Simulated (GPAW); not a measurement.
# Bands by layer and vacuum level of monolayer T-PtSe2, part 2 of 3

Aim: the bands that angle-resolved photoemission would see on monolayer T-PtSe2, and the vacuum level. Spin–orbit coupling is left out of the bands unless a step names it.

From the literature, measured:
- Band energy, valence band maximum of the first layer, energy below the Fermi level: 1.47 eV (scanning tunnelling spectroscopy; MBE-grown first layer on HOPG; 77 K; Relative to the Fermi level, which depends on substrate and doping; not an intrinsic band energy). “Precise Layer-Dependent Electronic Structure of MBE-Grown PtSe2”, 2021, arxiv:2105.03334.
- Work function, average local work function of 1H domains: 4.82 eV (STM I(z) spectroscopy; 1H domains in patterned 1H/1T monolayer on Pt(111); Local work function from STM I(z) spectra, averaged over small 1H domains in a patterned, Se-deficient 1H/1T film on Pt(111); free-standing 1H unstable.). “Intrinsically patterned two-dimensional materials for selective adsorption of molecules and nanoclusters”, 2020, arxiv:2004.02433.
- Band energy, conduction band minimum above the Fermi level, 1 ML: 0.24 eV (scanning tunnelling spectroscopy; MBE-grown monolayer islands on bilayer graphene; relative to Fermi level, set by substrate work function and charge transfer from graphene; average over islands). “Atomic-layer controlled THz Spintronic emission from Epitaxially grown Two dimensional PtSe2/ferromagnet heterostructures”, 2023, arxiv:2305.06895.

GPAW 26.7.0; DFT, PBE, PAW datasets of GPAW, plane waves, scalar-relativistic (the session's first sound run).

So far, gap on the k-mesh (eV): step 3 (relaxation) 1.61.

### Step 4. Layer-resolved bands, DOS and potential

The main run: bands along the zone's path, the DOS and the planar potential.

run.py reads:

```python
import json
import numpy as np
from ase import Atoms
from ase.parallel import paropen
from gpaw import GPAW, PW, FermiDirac, Mixer, MixerDif, setup_paths

atoms = Atoms(['Se', 'Pt', 'Se'],
              cell=[[3.724, 0.0, 0.0], [-1.862, 3.225079, 0.0], [0.0, 0.0, 17.531]],
              scaled_positions=[[0.333333, 0.666666, 0.575457], [0.0, -0.0, 0.5], [0.666667, 0.333334, 0.424543]],
              pbc=(True, True, True))
params = dict(mode=PW(420),
              xc='PBE',
              kpts={'size': (12, 12, 1), 'gamma': True},
              occupations=FermiDirac(0.02),
              nbands=-8,
              maxiter=200,
              txt='gs.txt',
              mixer=Mixer(0.05, 8, 80))
atoms.calc = calc = GPAW(**params)
atoms.get_potential_energy()
ef = calc.get_fermi_level()
nk, ns = len(calc.get_ibz_k_points()), calc.get_number_of_spins()
out = dict(free=atoms.get_potential_energy(force_consistent=True), ef=ef, nel=calc.get_number_of_electrons(), cell=atoms.cell[:], frac=atoms.get_scaled_positions(wrap=False),
           eig=[[calc.get_eigenvalues(k, s) for k in range(nk)] for s in range(ns)], forces=atoms.get_forces(apply_constraint=False))
out['v'] = calc.get_electrostatic_potential().mean(axis=(0, 1))
out['site_potential'] = calc.get_atomic_electrostatic_potentials()
dos = calc.dos(shift_fermi_level=False)
e = ef + np.arange(-30, 12, 0.05)
out['e'], out['dos'] = e - ef, dos.raw_dos(e, width=0.12)
kpts = [[0.333333, 0.333333, 0.0], [0.316667, 0.316667, 0.0], [0.3, 0.3, 0.0], [0.283333, 0.283333, 0.0], ..., [0.35, 0.3, 0.0]]  # list cut here
bands = calc.fixed_density(kpts=kpts, symmetry='off', txt='bands.txt', convergence={'bands': -2})
out['band_e'] = [[bands.get_eigenvalues(k, s) for k in range(len(kpts))] for s in range(ns)]
bands.write('bands.gpw', mode='all')
with paropen('out.json', 'w') as f:
    json.dump(out, f, default=lambda a: a.tolist())
```

Run with:

```
OMP_NUM_THREADS=1 mpirun -n 4 gpaw python run.py > run.log
```

It took 64 s on 4 MPI ranks of Arm Neoverse V1, shared host.

This step gave:

```
Fermi energy                                                        : -1.262 eV
gap on the k-mesh                                                   : 1.350 eV
ionisation potential, upper face                                    : 5.677 eV
upper vacuum level less the lowest empty level (Kohn–Sham affinity) : 4.346 eV
ionisation potential, lower face                                    : 5.677 eV
gap on the path                                                     : 1.331 eV
```

A(k,E), total over k along the path and E. Zero: valence-band maximum.

Values in eV⁻¹, 12 rows by 16 columns, each cell a mean:
```
0.0 0.0 0.0 0.0 0.2 1.0 1.2 1.1 0.5 0.1 0.8 0.9 0.8 0.7 0.0 0.0
0.0 0.0 0.0 0.0 0.0 0.1 0.1 0.1 0.0 0.0 0.0 0.0 0.1 0.0 0.0 0.0
0.1 0.5 0.4 0.1 0.7 1.4 1.8 1.8 1.0 0.8 1.0 1.4 1.8 1.6 0.5 0.1
1.9 1.4 1.4 1.9 1.1 0.4 0.1 0.1 0.9 1.0 1.0 0.5 0.1 0.4 1.3 1.8
0.1 0.1 0.1 0.1 0.2 0.3 0.3 0.3 0.2 0.1 0.1 0.0 0.0 0.0 0.0 0.1
0.7 0.8 1.1 2.3 2.7 2.7 2.9 2.7 2.7 2.8 1.8 0.5 0.1 0.1 0.6 0.7
1.3 1.3 1.9 0.5 0.3 0.9 1.0 1.0 0.6 0.2 1.2 2.0 2.2 1.9 1.4 1.4
2.0 1.5 1.0 1.1 0.9 1.1 1.9 1.5 0.9 1.1 1.5 2.5 2.6 2.4 1.8 2.0
1.9 1.9 2.0 2.0 1.9 1.0 0.3 0.5 1.3 1.6 1.3 1.0 1.6 2.1 2.3 2.0
2.0 1.9 2.2 2.6 2.3 1.9 1.3 1.6 2.2 2.3 2.0 1.7 1.2 1.1 1.6 2.0
1.0 0.9 0.7 0.3 0.7 1.0 1.6 1.3 0.9 0.7 1.0 1.0 0.7 0.8 0.9 1.0
0.0 0.0 0.0 0.0 0.0 0.0 0.0 0.0 0.0 0.0 0.0 0.1 0.3 0.2 0.0 0.0
```
Columns: k along the path (Å⁻¹) from 0 to 2.66; rows upwards: E (eV) from -7.02 to 5.15.

A(k,E), top over k along the path and E. Zero: valence-band maximum.

Ten even steps from '0' (0.00 eV⁻¹) to '9' (0.62 eV⁻¹), each cell a mean:
```
000000000673137600044422330000
000000000005761000000011000000
000000000000000000000000000000
000000000000100000000000000000
000000000134443221122223300000
133333122210001100003433466331
643433532000000123441000001346
000000000000000001000000000000
000000000000000000000000000000
000133359854444796400000000000
122201541155655212655100000221
433344000003331000032353566445
001220001210001210002223200000
221001111000000001112332211222
000000000000000000000000011000
665432111000000000001221124666
000111000000000000221123322100
111222333200000133322100000111
110112112344544322110000000001
000000000000000000000100000000
000000000000000000000001000000
000000000000000000000000000000
```
Columns: k along the path (Å⁻¹) from 0 to 2.66; rows upwards: E (eV) from -7.02 to 5.15.

A(k,E), middle over k along the path and E. Zero: valence-band maximum.

Ten even steps from '_' (0.00 eV⁻¹) to '@' (2.54 eV⁻¹), each cell a mean:
```
______________________________________..::..........________
____________________________________________________________
____________________________________________________________
____________________________________________________________
____________________..........________________..____________
__..........____..______________________..::......::::....__
::..........::....______________........______________....::
____________________________________________________________
____________________________________________________________
________......::----::......::----::..______________________
..::....__..--::____..........____..----::____________::::..
==::::::::::____________....__________::::::::..::--==::--==
______::..________..__________..________..::--++::__________
--==========--::..________________..::::::++%%##@@##**====--
________________..++**##@@%%**++--------==::______....______
**++++----::--====..__________..::..____............--++****
______..::....____________________..::::....::----::::..____
--------==--++++++::..________::++++++====--::::::::..::----
--::..::::------++##@@@@@@@@@@%%++==----..______________..--
________________________________________..::..____......____
______________________________________________::..__________
____________________________________________________________
```
Columns: k along the path (Å⁻¹) from 0 to 2.66; rows upwards: E (eV) from -7.02 to 5.15.

Peaks of A(k,E) at the labelled points: for each region the eleven nearest the zero at most, each over 6 % of that point's highest, and the highest may be left out; weight and spread sum the levels within three half widths or 0.3 eV, so near peaks share levels. Peaks of the spectral function, the first 40 of 73 rows:

```
point  weight on  E (eV)  A (1/eV)  weight near the peak  rms spread of levels (eV)
    K      total   -5.18     6.617                     1                          0
    K      total   -4.82     12.52                     2                          0
    K      total   -3.42     12.68                     2                          0
    K      total   -2.52     6.417                     2                      0.131
    K      total   -2.24     6.453                     2                      0.131
    K      total   -0.98     12.68                     2                          0
    K      total    1.76     12.32                     2                          0
    K        top   -5.18     0.248                 0.037                          0
    K        top   -4.82     0.452                 0.072                          0
    K        top   -3.42     1.619                 0.256                          0
    K        top   -2.24      0.53                 0.091                      0.069
    K        top   -0.98     1.479                 0.233                          0
    K        top    1.76     1.818                 0.295                          0
    K     middle   -5.18     1.951                 0.293                          0
    K     middle   -4.82     4.106                 0.656                          0
    K     middle   -3.42     6.245                 0.987                          0
    K     middle   -2.52     3.766                 0.683                      0.083
    K     middle   -2.26     0.639                 0.683                      0.083
    K     middle   -0.98     5.519                 0.871                          0
    K     middle    1.76     2.932                 0.476                          0
    Γ      total   -5.02     16.43                     3                       0.02
    Γ      total   -2.84     12.75                     2                          0
    Γ      total   -1.26     6.336                     1                          0
    Γ      total   -0.64     6.488                     1                          0
    Γ      total       0     12.79                     2                          0
    Γ      total    2.92     12.45                     2                          0
    Γ      total     4.5     6.345                     1                          0
    Γ        top   -5.06     1.032                 0.173                      0.015
    Γ        top   -1.26     0.883                 0.139                          0
    Γ        top   -0.64     1.441                 0.225                          0
    Γ        top       0     0.814                 0.126                          0
    Γ        top    2.92     1.195                 0.192                          0
    Γ        top     4.5     1.806                 0.286                          0
    Γ     middle   -5.02     8.549                 1.527                      0.019
    Γ     middle   -2.84     7.844                 1.231                          0
    Γ     middle   -1.26     1.033                 0.162                          0
    Γ     middle   -0.64     1.684                 0.261                          0
    Γ     middle       0     1.491                 0.232                          0
    Γ     middle    2.92     1.597                 0.256                          0
    Γ     middle     4.5     0.762                  0.12                          0
```

From the valence-band maximum. Table of planar mean, electrostatic potential by z:

z (Å), planar mean, electrostatic potential (eV) and a bar from the least value:
```
      0.0        5.7 ##############################
      0.5        5.7 ##############################
      1.0        5.7 ##############################
      1.5        5.7 ##############################
      2.0        5.7 ##############################
      2.5        5.7 ##############################
      3.0        5.7 ##############################
      3.5        5.7 ##############################
      4.0        5.7 ##############################
      4.5        5.7 ##############################
      5.0        5.6 ##############################
      5.5        5.5 ##############################
      6.0        5.0 #############################
      6.5        3.0 ##########################
      7.0       -5.0 ###############
      7.5      -15.1 
      8.0       -7.1 ###########
      8.5      -11.6 #####
      9.0      -12.0 ####
      9.5       -6.9 ############
     10.0      -14.8 
     10.5       -5.9 #############
     11.0        2.7 ##########################
     11.5        5.0 #############################
     12.0        5.5 ##############################
     12.5        5.6 ##############################
     13.0        5.7 ##############################
     13.5        5.7 ##############################
     14.0        5.7 ##############################
     14.5        5.7 ##############################
     15.0        5.7 ##############################
     15.5        5.7 ##############################
     16.0        5.7 ##############################
     16.5        5.7 ##############################
     17.0        5.7 ##############################
```

The DOS has structure finer than the step of the table below, so its rows give means over 0.5 eV, whole bins alone (the curve runs from -15.2 to 6.73 eV). Peaks (eV: height): -12.27: 9.14, -4.77: 7.56, -3.57: 6.41, -2.17: 7.88, -0.27: 4.52, 1.63: 3.71, 2.23: 4.92.

Table of DOS by E, zero at the valence-band maximum; means over each step:

```
E (eV)  DOS (states/eV/cell)
 -14.5                8.0e-5
 -14.0                 0.288
 -13.5                 0.786
 -13.0                  1.15
 -12.5                  4.10
 -12.0                  1.68
 -11.5                     0
 -11.0                     0
 -10.5                     0
 -10.0                     0
  -9.5                     0
  -9.0                     0
  -8.5                     0
  -8.0                     0
  -7.5                     0
  -7.0                     0
  -6.5               0.00140
  -6.0                 0.618
  -5.5                  1.49
  -5.0                  4.50
  -4.5                  4.23
  -4.0                  2.17
  -3.5                  4.31
  -3.0                  2.24
  -2.5                  2.37
  -2.0                  3.72
  -1.5                  2.34
  -1.0                  2.73
  -0.5                  3.25
   0.0                  2.03
   0.5               0.00152
   1.0                0.0312
   1.5                  2.22
   2.0                  3.00
   2.5                  2.53
   3.0                 0.221
   3.5                     0
   4.0                1.6e-4
   4.5                 0.254
   5.0                  1.21
   5.5                  1.95
   6.0                  2.57
```

Electrostatic potential energy averaged over the atom's compensation charge by atom:

```
atom  electrostatic potential energy averaged over the atom's compensation charge (eV)
 Se1                                                                              -184
 Pt2                                                                               -94
 Se3                                                                              -184
```

States with weight above 0.08 nearest the zero at K of the zone, within the window kept, -6.0 to 5.2 eV (levels that the program groups as degenerate share a row):

```
E (eV)  weight, total  weight, top  weight, middle
 -5.18           1.00         0.04            0.29
 -4.83           2.00         0.07            0.66
 -3.43           2.00         0.26            0.99
 -2.51           1.00         0.01            0.61
 -2.25           1.00         0.08            0.08
 -0.99           2.00         0.23            0.87
  1.75           2.00         0.29            0.48
```

States with weight above 0.08 nearest the zero at Γ of the zone, within the window kept, -6.0 to 5.2 eV (levels that the program groups as degenerate share a row):

```
E (eV)  weight, total  weight, top  weight, middle
 -5.07           1.00         0.15            0.44
 -5.02           2.00         0.03            1.09
 -2.84           2.00         0.01            1.23
 -1.27           1.00         0.14            0.16
 -0.64           1.00         0.23            0.26
  0.00           2.00         0.13            0.23
  2.91           2.00         0.19            0.26
  4.50           1.00         0.29            0.12
```

States with weight above 0.08 nearest the zero at M of the zone, within the window kept, -6.0 to 5.2 eV (levels that the program groups as degenerate share a row):

```
E (eV)  weight, total  weight, top  weight, middle
 -4.60           1.00         0.02            0.38
 -3.92           1.00         0.10            0.39
 -3.75           1.00         0.10            0.20
 -2.31           1.00         0.07            0.42
 -2.30           1.00         0.00            0.83
 -1.94           1.00         0.06            0.61
 -1.78           1.00         0.05            0.22
 -1.43           1.00         0.19            0.24
  2.35           1.00         0.16            0.30
  2.65           1.00         0.11            0.12
```

The largest force component on a free atom is 0.004 eV/Å, so the atoms are at rest for these settings too.

[end of part 2 of 3]

[Logs are printed without paths, hosts, clocks, repeated set-up lines and the standing remarks that a program may print on its own settings, such as how far it seeks lower states.]

[Hosts, paths, dates, database ids (printed as entryN), source tags and the programs' standing remarks are cut or masked in the printed files.]

[Maps of the electrostatic potential energy from the unnamed code leave out the sawtooth potential of an applied field or a dipole correction, so their vacuum need not be flat; work functions include it.]
